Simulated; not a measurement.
# Bands by layer and vacuum level of bilayer HfNCl, part 4 of 4

Wanted: the bands by layer, the work function or ionisation potential, and valence spectra of bilayer HfNCl.

DFT, PBEsol, plane-wave PAW, default files, scalar-relativistic (the session's first sound run).

So far, gap on the k-mesh (eV): step 3 (relaxing the atoms, PBEsol) 2.20; step 4 (bands by layer, PBEsol) 2.20; step 5 (with spin–orbit coupling, PBEsol spin-orbit) 2.19; step 6 (before relaxation, PBEsol) 2.24.

### 7. Constant-energy maps

Analysers record intensity over the zone at fixed energy, so the same weights are taken on a square grid of wave vectors.

input.yaml reads:

```yaml
crystal:
  lattice:
    - [3.5645868965, -3.0e-10, 0.0]
    - [-1.782293448, 3.0870228065, 0.0]
    - [0.0, 0.0, 30.7283645814]
  atoms:
    - { symbol: Cl, position: [0.0, 0.0, 0.7447945795] }
    - { symbol: Hf, position: [0.3333333333, 0.6666666667, 0.6868394016] }
    - { symbol: "N", position: [0.6666666667, 0.3333333333, 0.6726548718] }
    - { symbol: "N", position: [0.3333333333, 0.6666666667, 0.617208587] }
    - { symbol: Hf, position: [0.6666666667, 0.3333333333, 0.6030409667] }
    - { symbol: Cl, position: [0.0, 0.0, 0.5454709503] }
    - { symbol: Cl, position: [0.3333333333, 0.6666666667, 0.4545290497] }
    - { symbol: Hf, position: [0.6666666667, 0.3333333333, 0.3969590333] }
    - { symbol: "N", position: [0.0, 0.0, 0.382791413] }
    - { symbol: "N", position: [0.6666666667, 0.3333333333, 0.3273451282] }
    - { symbol: Hf, position: [0.0, 0.0, 0.3131605984] }
    - { symbol: Cl, position: [0.3333333333, 0.6666666667, 0.2552054205] }
kpoints:
  mp_grid: { grid: [12, 12, 1] }
scf:
  occupations: { method: fermi_dirac, width: 0.02 }
  n_extra_bands: 12
hamiltonian:
  xc: pbesol
  pseudopotentials: { kind: paw }
output:
  forces: true
  write_potential: true
  volumetric_format: []
  eigenstates:
    kpoints:
      - [0.2840401, -0.2620595, 0.0]
      - [0.3556361, -0.2978575, 0.0]
      - [0.4272321, -0.3336555, 0.0]
      - [0.4988281, -0.3694535, 0.0]
      - [-0.4295759, -0.4052515, 0.0]
      - [-0.3579799, -0.4410495, 0.0]
      # [... 113 more points ...]
      - [-0.071596, 0.035798, 0.0]
      - [0.0, 0.0, 0.0]
    e_range: [-3.0, 1.5]
    unfold:
      supercell_matrix: [[1, 0, 0], [0, 1, 0], [0, 0, 1]]
      layers:
        axis: 3
        edges: [0.125032, 0.355068, 0.400136, 0.599864, 0.644931, 0.874967]
```

Launch:

```bash
$ dft run input.yaml --threads 4 --pin off --max-ram 14336MiB --backend cpu --events-out ev --progress --plain --runs-dir out
```

Numbers of over 12 decimals in the logs are rounded to 6 here.

Log:

```text
[...]
Crystal: 12 atoms, lattice volume = 338.134 Å³
Basis set: ecut = 420 eV, 6529 PW (Γ), exchange–correlation on 48×48×432 points (8 copies of the dense FFT grid, shifted against one another)
Bands: 88, of which v1, the nominal top of the filled ones, is band 76 counted from 1 (75 counted from 0)
Symmetry: 12 space group operations
[...]
k-points: 19 of 144
[...]
SCF iter   1: F=—  HF=-68172.261986 eV  |F-HF|=—  |Δ(HF+E_count)|=         —  Δρ=7.42e-3  dr2=4.10e-1  ethr=1.77e-3  ⟨swp⟩=7.6  Hψ=6659  notcnv=0  defer=6
[...]
SCF iter   9: F=-68172.184298 eV  HF=-68172.184298 eV  |F-HF|=1.94e-9  |Δ(HF+E_count)|=   5.56e-8  Δρ=1.77e-6  dr2=1.20e-8  ethr=6.58e-11  ⟨swp⟩=18.6  Hψ=16543  notcnv=0
SCF 1 converged in 9 iterations: F = -68172.184298 eV  dr2 = 1.20e-8
[...]
SCF converged after 9 iterations
Free energy (F): -68172.184298 eV
[...]
Internal energy: -68172.184298 eV  (E = F + TS)
E sigma→0 (E₀):  -68172.184298 eV
Fermi energy:    4.911234 eV
[...]
--- Forces (eV/Å), atoms counted from 1 ---
  atom   1  Cl     0.00000000     0.00000000     0.05374708
  atom   2  Hf     0.00000000     0.00000000     0.06573523
  atom   3  N     -0.00000000    -0.00000000     0.00422936
  atom   4  N      0.00000000     0.00000000     0.01770049
  atom   5  Hf    -0.00000000    -0.00000000     0.01848119
  atom   6  Cl    -0.00000000    -0.00000000     0.00479186
  atom   7  Cl     0.00000000     0.00000000    -0.00479186
  atom   8  Hf     0.00000000     0.00000000    -0.01848119
  atom   9  N     -0.00000000     0.00000000    -0.01770049
  atom  10  N      0.00000000     0.00000000    -0.00422936
  atom  11  Hf    -0.00000000    -0.00000000    -0.06573523
  atom  12  Cl    -0.00000000    -0.00000000    -0.05374708
  max |Σ_I F_I| component: 6.48e-17 eV/Å
--- Band table (eV; the first three rows and the last of 19) ---
  k-point 0: bands = [... 72 lower, 2.4623, 2.4623, 3.6117, 3.8187, 7.1460, 7.1460, 7.1463, 7.1463, ... 8 higher]
  k-point 1: bands = [... 72 lower, 2.4224, 2.4759, 3.6423, 3.7693, 7.2018, 7.2079, 7.2130, 7.2360, ... 8 higher]
  k-point 2: bands = [... 72 lower, 2.3692, 2.4392, 3.5579, 3.5807, 7.3136, 7.3523, 7.3649, 7.3862, ... 8 higher]
  k-point 18: bands = [... 72 lower, 2.4155, 2.4155, 3.5998, 3.5998, 6.0233, 6.0233, 7.2917, 7.2917, ... 8 higher]
```

The job ended after 51 s (4 threads of Arm Neoverse V2, shared host; peak memory 2 GiB; 3.4 min of CPU time).

Numbers from this step:

```
free energy                                                         : -68172.1843 eV
Fermi energy                                                        : 4.911 eV
gap on the k-mesh                                                   : 2.205 eV
ionisation potential, upper face                                    : 6.560 eV
upper vacuum level less the lowest empty level (Kohn–Sham affinity) : 4.355 eV
ionisation potential, lower face                                    : 6.560 eV
```

A(k, E = -0.30 eV), top over kx and ky. Zero: valence-band maximum; centre [0, 0, 0]; axes [1, 0, 0], [0, 1, 0].

Ten even steps from '_' (0.17 eV⁻¹) to '@' (1.61 eV⁻¹):
```
________::++--..__________..--++::________
::____..%%%%@@++__________++@@%%%%..____::
::____..@@**##%%..______..%%##**@@..____::
..____..##@@@@==__________==@@@@##..____..
________::==::______________::==::________
__________________________________________
________________....::....________________
______________..++@@@@@@++..______________
::==::________==%%------%%==________::==::
@@@@%%..____..@@==::::::==@@..____..%%@@@@
##++@@..____::@@::::::::::@@::____..@@++##
@@@@%%..____..@@==::::::==@@..____..%%@@@@
::==::________==%%------%%==________::==::
______________..++@@@@@@++..______________
________________....::....________________
__________________________________________
________::==::______________::==::________
..____..##@@@@==__________==@@@@##..____..
::____..@@**##%%..______..%%##**@@..____::
::____..%%%%@@++__________++@@%%%%..____::
________::++--..__________..--++::________
```
Columns: kx (Å⁻¹) from -1.26 to 1.26; rows upwards: ky (Å⁻¹) from -1.26 to 1.26.

A(k, E = -0.80 eV), top over kx and ky. Zero: valence-band maximum; centre [0, 0, 0]; axes [1, 0, 0], [0, 1, 0].

Values in eV⁻¹, 12 rows by 16 columns, each cell a mean:
```
0.29 0.56 0.95 0.78 0.32 0.34 0.95 1.33 1.33 0.95 0.34 0.32 0.78 0.95 0.56 0.29
0.24 0.45 0.45 0.25 0.16 0.32 1.35 1.71 1.71 1.35 0.32 0.16 0.25 0.45 0.45 0.24
0.33 0.65 1.17 1.02 0.47 0.38 0.79 1.03 1.03 0.79 0.38 0.47 1.02 1.17 0.65 0.33
0.56 1.28 1.76 1.71 0.84 0.47 0.35 0.30 0.30 0.35 0.47 0.84 1.71 1.76 1.28 0.56
0.55 1.16 1.56 1.03 0.50 0.25 0.14 0.13 0.13 0.14 0.25 0.50 1.03 1.56 1.16 0.55
0.20 0.32 0.56 0.55 0.33 0.16 0.13 0.16 0.16 0.13 0.16 0.33 0.55 0.56 0.32 0.20
0.20 0.32 0.56 0.55 0.33 0.16 0.13 0.16 0.16 0.13 0.16 0.33 0.55 0.56 0.32 0.20
0.55 1.16 1.56 1.03 0.50 0.25 0.14 0.13 0.13 0.14 0.25 0.50 1.03 1.56 1.16 0.55
0.56 1.28 1.76 1.71 0.84 0.47 0.35 0.30 0.30 0.35 0.47 0.84 1.71 1.76 1.28 0.56
0.33 0.65 1.17 1.02 0.47 0.38 0.79 1.03 1.03 0.79 0.38 0.47 1.02 1.17 0.65 0.33
0.24 0.45 0.45 0.25 0.16 0.32 1.35 1.71 1.71 1.35 0.32 0.16 0.25 0.45 0.45 0.24
0.29 0.56 0.95 0.78 0.32 0.34 0.95 1.33 1.33 0.95 0.34 0.32 0.78 0.95 0.56 0.29
```
Columns: kx (Å⁻¹) from -1.26 to 1.26; rows upwards: ky (Å⁻¹) from -1.26 to 1.26.

Levels are drawn here with a half width of 0.1 eV, so heights of A(k,E) don't compare between steps with other widths.

In the map at -0.30 eV the intensity peaks 1.02 Å⁻¹ from the map's centre (the map runs past the first zone), and 33 % of the points pass 30 % of that peak; the grid step of 0.13 Å⁻¹ is coarse against sharp contours.

### 8. Results

| Item | Value |
| --- | --- |
| ionisation potential | 6.56 eV |
| electron affinity (Kohn–Sham) | 4.36 eV |
| Hf 5d centre of the filled part above −10 eV, from the plotted curve, layer 3 | -3.17 eV |

What this shows: The valence top of bilayer HfNCl lies 6.56 eV below the vacuum and the lowest empty level 4.36 eV without spin–orbit coupling (6.56 and 4.37 eV with it). The gap on the path is indirect, from Γ to K; with spin–orbit coupling it is indirect, from Γ to K, 2.19 eV. At 21.2 eV the valence spectrum has its highest listed peaks within 9.35 eV at 0.6 eV (N 2p), 1.8 eV (Cl 3p) and 3.9 eV (mixed, Cl 3p leading). At 1486.7 eV the valence spectrum has its highest listed peak within 13 eV at 10.8 eV (Hf 4f). The shell named is the one with most of the intensity, cross sections included, not always the one with most states there. In the main run, from 1486.7 eV towards hard X-rays the Cl 3s share grows by 15 points, as its cross section falls more slowly with photon energy than those of the shells it gains on. With spin-orbit coupling on, the ionisation potential stays within 0.02 eV. With the starting positions, the ionisation potential moves from 6.56 to 6.65 eV. The structure comes from a computed Materials Project entry, not from a measurement. The in-plane lattice is the parent's, not this functional's own, and band edges are sensitive to such strain. Semilocal functionals put filled localised shells such as Hf 4f too near the top of the filled states. The affinity uses the Kohn–Sham gap, which is too small, so the true affinity is lower and the true ionisation potential usually higher.

[Logs are printed without paths, hosts, clocks, repeated set-up lines and the standing remarks that a program may print on its own settings, such as how far it seeks lower states.]

[Hosts, paths, dates, database ids (printed as entryN), source tags and the programs' standing remarks are cut or masked in the printed files.]

[Maps of the electrostatic potential energy from the program leave out the sawtooth potential of an applied field or a dipole correction, so their vacuum need not be flat; work functions include it.]
